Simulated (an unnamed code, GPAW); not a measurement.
# Li3SCl (model structure): what the settings do to the optical spectrum, part 2 of 2

How far do the settings move the optical read-outs of Li3SCl (model structure)? The structure is a model built here, which may or may not match a known phase. It was built so: All Br replaced by Cl and O replaced by S in the Pm-3m structure of Li3BrO. The cell is first relaxed with the unnamed code.

GPAW 26.7.0; DFT, PBE, plane-wave PAW (GPAW data sets), scalar-relativistic, RPA, optical limit.

So far, electronic dielectric constant ε∞, mean over x, y and z (by symmetry where fewer were run): step 5 (dielectric function, RPA) 2.86.

## (8) Broadening, 0.5 eV

The broadening is typed; it stands in for lifetimes and for the finite mesh, and it sets peak heights.

df.py

```python
from gpaw.response.df import DielectricFunction

df = DielectricFunction('full.gpw', frequencies={'type': 'nonlinear', 'domega0': 0.03, 'omega2': 8},
                        ecut=30,
                        eta=0.5,
                        nbands=41,
                        txt='df.txt')
for direction in ['x']:
    df.get_dielectric_function(xc='RPA', direction=direction, filename=f'df_{direction}.csv')
```

Launch:

```sh
OMP_NUM_THREADS=1 python df.py
```

Numbers of over 12 decimals in the logs are rounded to 6 here.

Log:

```text
Using integrator: PointIntegrator
NonLinearFrequencyDescriptor(from 0.000 to 40.239 eV, 436 points)
Nonperiodic BCs:  [False False False]
Using integrator: PointIntegrator
NonLinearFrequencyDescriptor(from 0.000 to 40.239 eV, 436 points)
Nonperiodic BCs:  [False False False]

Calculating chi0 body with:
    Ground state adapter containing:
    Number of spins: 1
    Number of kpoints: 216
    Number of irreducible kpoints: 20
    Number of completely occupied states: 8
    Number of partially occupied states: 8

    Linear response parametrization:
    q_c: [0.0, 0.0, 0.0]
[...]
Calculating chi0 optical extensions with:
    Ground state adapter containing:
    Number of spins: 1
    Number of kpoints: 216
    Number of irreducible kpoints: 20
    Number of completely occupied states: 8
    Number of partially occupied states: 8

    Linear response parametrization:
    Number of frequency points: 436
    Planewave cutoff: 30.0
    Number of bands: 41
    Number of planewaves: 33
    Broadening (eta): 0.5
Integrating chi0 head and wings.

Symmetries of q_c:
    Direct symmetries (Uq -> q): 48
    Indirect symmetries (TUq -> q): 0
In total 48 allowed symmetries.

20 groups of equivalent kpoints. 90.740741% reduction.

Integral kind: spectral function wings
```

Numbers from this step:

* electronic dielectric constant ε∞, mean over x, y and z (by symmetry where fewer were run): 2.856

The Im ε has structure finer than the step of the table below, so its rows give means over 0.5 eV, whole bins alone (the curve runs from 0 to 15.0 eV). Peaks (eV: height): base run 5.77: 3.55, 8.09: 3.35, 10.45: 2.07; broadening, 0.5 eV 5.71: 2.64, 8.09: 2.73.

The runs together. The Im ε by photon energy; means over each step:

```tsv
photon energy (eV)	base run	broadening, 0.5 eV
0.5	0.00738	0.0182
1.0	0.0154	0.0380
1.5	0.0249	0.0613
2.0	0.0371	0.0910
2.5	0.0545	0.133
3.0	0.0825	0.198
3.5	0.139	0.318
4.0	0.335	0.574
4.5	0.877	1.11
5.0	2.40	1.97
5.5	3.08	2.52
6.0	2.92	2.49
6.5	1.97	2.21
7.0	2.56	2.39
7.5	2.76	2.56
8.0	3.13	2.70
8.5	2.87	2.55
9.0	2.18	2.13
9.5	1.61	1.78
10.0	1.75	1.75
10.5	2.00	1.76
11.0	1.62	1.57
11.5	1.27	1.36
12.0	1.25	1.28
12.5	1.43	1.29
13.0	1.17	1.17
13.5	1.08	1.05
14.0	0.955	0.933
14.5	0.749	0.790
```

ε∞ stays at 2.86.

## (9) Tetrahedron sum

Another way to do the sum over the zone.

Changes to df.py since step 8:

```diff
@@ -4,4 +4,5 @@
                         ecut=30,
-                        eta=0.5,
+                        eta=0.2,
                         nbands=41,
+                        integrationmode='tetrahedron integration',
                         txt='df.txt')
```

Launch:

```sh
OMP_NUM_THREADS=1 python df.py
```

Log:

```text
Using integrator: TetrahedronIntegrator
NonLinearFrequencyDescriptor(from 0.000 to 40.239 eV, 436 points)
Nonperiodic BCs:  [False False False]
Using integrator: TetrahedronIntegrator
NonLinearFrequencyDescriptor(from 0.000 to 40.239 eV, 436 points)
Nonperiodic BCs:  [False False False]

Calculating chi0 body with:
    Ground state adapter containing:
    Number of spins: 1
    Number of kpoints: 216
    Number of irreducible kpoints: 20
    Number of completely occupied states: 8
    Number of partially occupied states: 8

    Linear response parametrization:
[...]
20 groups of equivalent kpoints. 90.740741% reduction.

Calculating chi0 optical extensions with:
    Ground state adapter containing:
    Number of spins: 1
    Number of kpoints: 216
    Number of irreducible kpoints: 20
    Number of completely occupied states: 8
    Number of partially occupied states: 8

    Linear response parametrization:
    Number of frequency points: 436
    Planewave cutoff: 30.0
    Number of bands: 41
    Number of planewaves: 33
    Broadening (eta): 0.2
Integrating chi0 head and wings.

Symmetries of q_c:
    Direct symmetries (Uq -> q): 48
    Indirect symmetries (TUq -> q): 0
In total 48 allowed symmetries.

20 groups of equivalent kpoints. 90.740741% reduction.
```

This step gave:

```
electronic dielectric constant ε∞, mean over x, y and z (by symmetry where fewer were run) : 2.844
```

The tetrahedron sum gives smoother curves; where it departs from the point sum, at least one of the two isn't converged on this mesh.

The Im ε has structure finer than the step of the table below, so its rows give means over 0.5 eV, whole bins alone (the curve runs from 0 to 15.0 eV). Peaks (eV: height): base run 5.77: 3.55, 8.09: 3.35, 10.45: 2.07; tetrahedron sum 5.66: 3.80, 8.03: 3.24.

The runs together. Table of Im ε by photon energy; means over each step:

```tsv
photon energy (eV)	base run	tetrahedron sum
0.5	0.00738	0.00705
1.0	0.0154	0.0147
1.5	0.0249	0.0236
2.0	0.0371	0.0349
2.5	0.0545	0.0507
3.0	0.0825	0.0749
3.5	0.139	0.119
4.0	0.335	0.225
4.5	0.877	0.668
5.0	2.40	2.03
5.5	3.08	3.50
6.0	2.92	2.96
6.5	1.97	1.95
7.0	2.56	2.50
7.5	2.76	2.77
8.0	3.13	3.16
8.5	2.87	2.93
9.0	2.18	2.28
9.5	1.61	1.62
10.0	1.75	1.75
10.5	2.00	1.91
11.0	1.62	1.63
11.5	1.27	1.25
12.0	1.25	1.21
12.5	1.43	1.41
13.0	1.17	1.26
13.5	1.08	1.13
14.0	0.955	0.981
14.5	0.749	0.738
```

ε∞ goes from 2.86 to 2.84.

## (10) The ladder

Missteps, static runs and runs along another axis are left out of this table.

The series side by side:

```tsv
no.	run	electronic dielectric constant ε∞, mean over x, y and z (by symmetry where fewer were run)
1	dielectric function, RPA	2.864
2	local-field cutoff, 20 eV	2.867
3	broadening, 0.5 eV	2.856
4	tetrahedron sum	2.844
```

## (11) Outcome

```json
{
  "electronic dielectric constant ε∞, mean over x, y and z (by symmetry where fewer were run) (RPA)": "2.86"
}
```

**Reading.** ε∞ changes by under 1 % in “tetrahedron sum”, “broadening, 0.5 eV” and “local-field cutoff, 20 eV”. On the mesh the gap is 4.11 eV and the least direct gap 4.18 eV, so on this mesh the band edges lie at different points. Excitons and phonon-assisted transitions are missing; PBE gaps are as a rule too small, which pulls the onset down and ε∞ up. The cell grew by 32 % in the relaxation, which can come from the guessed start or, where layers or molecules are weakly bound, from the missing dispersion term; a larger cell lowers ε. In the base run the sum runs over mesh points 0.23 Å⁻¹ apart with no interpolation, so peaks are partly noise of the mesh and static values carry its error.

[Machine, clock and banner lines and Python warnings are left out of the logs.]

[Logs are printed without paths, hosts, clocks, repeated set-up lines and the standing remarks that a program may print on its own settings, such as how far it seeks lower states.]

[Hosts, paths, dates, database ids (printed as entryN), source tags and the programs' standing remarks are cut or masked in the printed files.]
